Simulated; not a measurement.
# P_N (0) in a 72-atom cell of GaN (P6_3mc), part 2 of 2

One charge state (0) of a substitutional impurity in GaN (P6_3mc), run in a cell of 72 host atoms with 1 N taken out and 1 P put in.

Plane-wave PAW DFT, r2SCAN; relaxation and single points of a defect supercell.

So far: The starting structure; Relaxing the atoms, r2SCAN.

## (3) Levels and charges at this geometry

Level of this step: plane-wave PAW DFT, r2SCAN; single point of a neutral defect supercell on the structure relaxed with r2SCAN; PAW set soft_1.

Defect states can disperse in a cell of this size, so the energy is taken again at a 2×2×2 shifted mesh, on the relaxed structure. This run also reports how far each state near the gap is spread.

The sampling is now a 2×2×2 shifted mesh.

q0.point/input.yaml reads:

```yaml
crystal:
  checkpoint: "../q0.relax.run"
  host: checkpoint
basis:
  ecutwfc: 500
  xc_grid: 2
hamiltonian:
  xc: r2scan
  pseudopotentials: { kind: paw, paw: { folder: soft_1 } }
kpoints:
  mp_grid: { grid: [2, 2, 2], shift: [0.5, 0.5, 0.5] }
scf:
  occupations: { method: fermi_dirac, width: 0.01 }
  max_iter: 60
output:
  forces: true
  eigenvalues: true
  charged_corrections:
    epsilon: [5.83, 5.83, 6.02]
    static_epsilon: [10.1, 10.1, 11.19]
    defect_position: [0.555556, 0.444444, 0.437947]
  eigenstates: { localisation: true }
  populations: true
  band_densities: [{ bands: [v1, v1] }, { bands: [c1, c1] }]
  write_density: true
  write_potential: true
  volumetric_format: npy
checkpoint:
  read: "../q0.relax.run"
  write: "../q0.point.run"
  compress: false
  write_wavefunctions: false
  write_every: 100000
```

Started as:

```bash
$ dft run input.yaml --threads 8 --pin off --max-ram 15073MiB --backend cpu --events-out ev --progress --plain --runs-dir out
```

Numbers of over 12 decimals in the logs are rounded to 6 here.

The log of the run:

```text
[...]
crystal.checkpoint: the structure is that of <dir>, a `relax` run, at its step 6: its result, under r2scan at a charge of 0 e; 72 atoms read, 0 with a starting moment; crystal.structure_sha256 for this input is
[...]
Crystal: 72 atoms, lattice volume = 818.845 Å³
Basis set: ecut = 500 eV, 20899 PW (Γ), exchange–correlation on 144×144×160 points (8 copies of the dense FFT grid, shifted against one another)
Bands: 396, of which v1, the nominal top of the filled ones, is band 324 counted from 1 (323 counted from 0)
Symmetry: 1 space group operations
[...]
k-points: 4 of 8 (time reversal used)
[...]
Stability of the state it starts from, as read at its close in the unpolarized treatment: not read negative (Ritz values of 1 − χ₀K, real part plus size of imaginary part, from 1.0 to 1.3, by its mixing steps under no symmetry)
[...]
SCF iter   7: F=-150721.867922 eV  HF=-150721.867922 eV  |F-HF|=3.36e-8  |Δ(HF+E_count)|=   4.14e-8  Δρ=3.36e-6  dr2=7.30e-8  dr2_τ=9.99e-9  ethr=1.54e-11  ⟨swp⟩=10.5  Hψ=12306  notcnv=0
SCF 1 converged in 7 iterations: F = -150721.867922 eV  dr2 = 7.30e-8
[...]
SCF converged after 7 iterations
Free energy (F): -150721.867922 eV
[...]
Internal energy: -150721.867922 eV  (E = F + TS)
E sigma→0 (E₀):  -150721.867922 eV
Fermi energy:    11.359829 eV
[...]
--- Forces (eV/Å), atoms counted from 1 ---
  atom   1  Ga    -0.01314450    -0.00977218     0.00380662
  atom   2  Ga     0.00209906    -0.01170620     0.00255746
  atom   3  N      0.00700889    -0.02374680    -0.00331363
  [... 7 atoms left out ...]
  atom  11  N      0.01811174     0.01137091    -0.00209871
  [... 14 atoms left out ...]
  atom  26  Ga     0.00352716    -0.00220524     0.00120003
  atom  27  N      0.01895411    -0.00090712    -0.00198081
  [... 5 atoms left out ...]
  atom  33  Ga    -0.00872225     0.00233068     0.00000445
  atom  34  Ga     0.00208471    -0.00287768     0.00161769
  atom  35  P      0.01290487    -0.00308068     0.00243294
  [... 1 atom left out ...]
  atom  37  Ga    -0.00578143     0.00119032     0.00841157
  [... 20 atoms left out ...]
  atom  58  Ga     0.00112906    -0.00509982     0.00278377
  atom  59  N      0.01096378    -0.01211446    -0.00142588
  [... 13 atoms left out ...]
  max |Σ_I F_I| component: 1.00e-2 eV/Å
--- Band table (eV) ---
[...]
[... further k-points left out ...]
--- Löwdin populations: 72 sites ---
  site symbol       q [e]
     0     Ga     12.1411
     1     Ga     12.1370
     2      N      5.8182
  [... 7 atoms left out ...]
    10      N      5.8180
  [... 14 atoms left out ...]
    25     Ga     12.3151
    26      N      5.8181
  [... 5 atoms left out ...]
    32     Ga     12.3054
    33     Ga     12.3154
    34      P      5.2146
  [... 1 atom left out ...]
    36     Ga     12.1400
  [... 20 atoms left out ...]
    57     Ga     12.3150
    58      N      5.8181
  [... 13 atoms left out ...]
  spilling = 0.001759 (of n_electrons = 648.000000)
--- Band densities, each state counted as filled ---
  window                                       electrons  max residual (eV)  cut levels
  bands: [v1, v1]                               2.000000             3.3e-9           0
  bands: [c1, c1]                               2.000000             3.6e-4           0
```

Elapsed: 1.7 min, on 8 threads of Arm Neoverse V1, shared host; peak memory 7.3 GiB; 14 min of CPU time.

Under r2SCAN at a 2×2×2 shifted mesh the largest force component on this structure is 0.03 eV/Å.

From eigenstates.tsv, first k-point; energies on the run's zero. The participation number counts the atoms that a state is spread over, of 72; bands count from 0.

```
spin  band  energy (eV)  occupation  participation  largest share on  share
both   318        8.966        2.00           37.8               N44   0.04
both   319        9.098        2.00           43.1               N51   0.04
both   320        9.157        2.00           41.5               N55   0.05
both   321        9.296        2.00           16.6               P35   0.20
both   322        9.510        2.00           15.7               P35   0.20
both   323        9.638        2.00           12.5               P35   0.22
both   324       13.497        0.00           68.8               N19   0.02
both   325       14.237        0.00           56.9              Ga26   0.04
both   326       14.250        0.00           60.6               N16   0.03
both   327       14.426        0.00           63.3               P35   0.04
both   328       14.495        0.00           65.9               Ga5   0.03
```

Under r2SCAN at the first k-point of a 2×2×2 shifted mesh, the highest filled state is spread over 12 of 72 atoms, and the lowest empty one, 3.86 eV above it, is spread over 69 of 72 atoms.

Valence electrons by atom (Löwdin), nearest atoms first, with the excess over far atoms of the same element, which can also hold differences between inequivalent host sites (the log counts sites from 0):

| atom | distance from the centre (Å) | electrons | excess |
| --- | --- | --- | --- |
| P35 | 0.03 | 5.215 | - |
| Ga26 | 2.17 | 12.315 | 0.165 |
| Ga58 | 2.17 | 12.315 | 0.165 |
| Ga34 | 2.18 | 12.315 | 0.166 |
| Ga33 | 2.24 | 12.305 | 0.155 |
| Ga37 | 3.20 | 12.140 | -0.010 |
| N3 | 3.23 | 5.818 | -0.003 |
| N27 | 3.23 | 5.818 | -0.004 |

Smooth density of the highest filled band in the ac plane at fractional y = 0.444, through the centre, with atoms of Ga and N and P within 0.45 Å of it.

Ten steps, logarithmic in the rise over the least value, from '0' (0.00 Å⁻³) to '9' (0.12 Å⁻³), each cell a mean:
```
000123331000122121000123231
000123442000123332000134332
000012221000011010000012111
000000000000000000000000000
000000000000000000000000000
000002311000113421100012310
111101100112212311221001210
111100000123210001332000000
000000000011100000111000000
000000000001110001100000000
111110011023442134431011001
322343343135775367652244234
534687786247897589763478687
534689996246897589853489897
322465564135776477642356465
111221122013553245431122022
000000000001221012110000000
000002310000002310000002310
111101210012115631221001210
111100000122212311221000000
010000000011100001110000000
000000000000000000000000000
000000000000000000000000000
000011100000000000000000010
```
Columns run along a (9.5 Å), rows up along c (10.4 Å). Atoms in or near the plane, at fractional coordinates: Ga at (0.22, 0.25), N at (0.22, 0.44), Ga at (0.22, 0.75), N at (0.22, 0.94), Ga at (0.56, 0.22), P at (0.56, 0.44), Ga at (0.56, 0.75), N at (0.56, 0.94), Ga at (0.89, 0.25), N at (0.89, 0.44), Ga at (0.89, 0.75), N at (0.89, 0.94).

Smooth density of the lowest empty band in the ac plane at fractional y = 0.444, through the centre, with atoms of Ga and N and P within 0.45 Å of it.

Ten even steps from '_' (-1.33 × 1e-2 Å⁻³) to '@' (3.63 × 1e-2 Å⁻³), each cell a mean:
```
::----::--****==::::----::--**##++--::----::--++**++--
::::::::==%%%%++--::--::::==%%@@**--::--::::--**%%**--
::::::::--====--::::--::::--++++==::::--::::--====--::
--------::::::::::--------::----::::------::::::::::::
------------::----------------------------------::----
--::------....::--::::------..__::----::::----::..::--
::::::::--::::--::::::::----::..----::::::::--::::----
::::::::--------::::::::::----------::::::::::------::
::::::::--------::::::::::::------::::::::::--------::
::::::::----------::::::::::::::::::::::::::--------::
------::::::::::::::::::::::::::::::::::::::::::::::::
::--::::::----::::::::::::::::::::::::::::::::------::
::::::::==****==::::::::::----::----::::::::--++##++--
::::::::==####++--::::::::--::::----::::::::--**##**--
::::::::--====--::::::::::--------::::::::::::--==--::
::::::::::::::::::::::::::::----::::::::::::::::::::::
--::::--------------::::::::::::::::::::::------------
::::::----::__::--::::::::::::::::::::::::----..__::--
::::::::--::::----::::::::--::..::::::::::::--::::--::
::::::::--------::::::::::----::----::::::::::------::
::::::::::----::::::::::::----------::::::::::------::
----------::::::::::::----------------::::::::::::::--
--------::::::::::------------::------------::::::::::
------::::----::::--------::----::::------::::------::
```
Columns run along a (9.5 Å), rows up along c (10.4 Å). Atoms in or near the plane, at fractional coordinates: Ga at (0.22, 0.25), N at (0.22, 0.44), Ga at (0.22, 0.75), N at (0.22, 0.94), Ga at (0.56, 0.22), P at (0.56, 0.44), Ga at (0.56, 0.75), N at (0.56, 0.94), Ga at (0.89, 0.25), N at (0.89, 0.44), Ga at (0.89, 0.75), N at (0.89, 0.94).

Valence density in the ac plane at fractional y = 0.444, through the centre, with atoms of Ga and N and P within 0.45 Å of it. It is the smooth field of the valence electrons, not physical close to the nuclei.

Ten steps, logarithmic in the rise over the least value, from '0' (0 e/Å³) to '9' (33 e/Å³), each cell a mean:
```
111134442111134442111134442
100135542100135542100134542
000123431000123431000023431
000012210000012211000012221
000025531000014431000024541
100149962100138962100138972
111137852111137862111136852
111112211111112321111112211
010000000000000000000000000
000000000000000000000000000
000000000000000000000000000
111112221111111111111112221
111134432111121122111124442
100135542001121012100134542
000124431000122221000023431
000012210000012221000012221
000024531000012211000024531
100138972000126751000148972
111137862111148972111137852
111112221111125641111112221
011000000011001110011000000
000000000000000000000000000
000000000000000000000000000
111112221111112221111112221
```
Columns run along a (9.5 Å), rows up along c (10.4 Å). Atoms in or near the plane, at fractional coordinates: Ga at (0.22, 0.25), N at (0.22, 0.44), Ga at (0.22, 0.75), N at (0.22, 0.94), Ga at (0.56, 0.22), P at (0.56, 0.44), Ga at (0.56, 0.75), N at (0.56, 0.94), Ga at (0.89, 0.25), N at (0.89, 0.44), Ga at (0.89, 0.75), N at (0.89, 0.94).

From the caveats of place-levels on the r2SCAN run of this state at a 2×2×2 shifted mesh, each cut to its opening words:

- charge 0: its displacements don't fall off away from the defect: farther atoms stand 0.019 Å off the host's places

## (4) Outcome

| Quantity | Value |
| --- | --- |
| charge | 0 |
| total moment | none, the run has no spin polarisation |
| energy gained in the first finished relaxation of this state as set up | 5.47 eV, from the randomly displaced start |
| largest displacement from the ideal sites | 0.28 Å |
| neighbours of P35 | Ga 2.18, Ga 2.18, Ga 2.18, Ga 2.21, Ga 3.23, N 3.23, N 3.23, N 3.23, N 3.23, N 3.23, N 3.23, N 3.24, N 3.25, N 3.25 Å |
| move of P35 off its site | 0.03 Å |
| highest filled state at the first k-point | spread over 12 of 72 atoms |
| lowest empty state at the first k-point | 3.86 eV above it, spread over 69 of 72 atoms |

What this shows: At charge 0 the cell relaxes by 5.47 eV from its start (a figure that depends in part on that start) in its first finished relaxation; after the last one (r2SCAN) atoms stand up to 0.28 Å from the ideal sites; at the first k-point the highest filled state is spread over 12 of 72 atoms and the lowest empty one lies 3.86 eV above it. place-levels (r2SCAN) holds charge 0 at 0 μB, and puts (+1/0) at -0.05 eV (with band filling) and (0/−1) at 2.37 eV (with band filling) above the valence top, with a gap of 2.35 eV. The energy fell by 5.468 eV from the randomly displaced start; against the sites as typed, Ga33 ends farthest off, by 0.28 Å, once the mean shift is taken out. Keep in mind: r2SCAN makes the gap too small and tends to spread out bound carriers.

[Logs are printed without paths, hosts, clocks, repeated set-up lines and the standing remarks that a program may print on its own settings, such as how far it seeks lower states.]

[Hosts, paths, dates, database ids (printed as entryN), source tags and the programs' standing remarks are cut or masked in the printed files.]

[A defect's name tells the site on which it was built; relaxed atoms can leave that site.]

[For some hosts the program warned that the k-mesh of the response run may be too coarse for force constants and the static dielectric constant; such warnings are not shown here.]
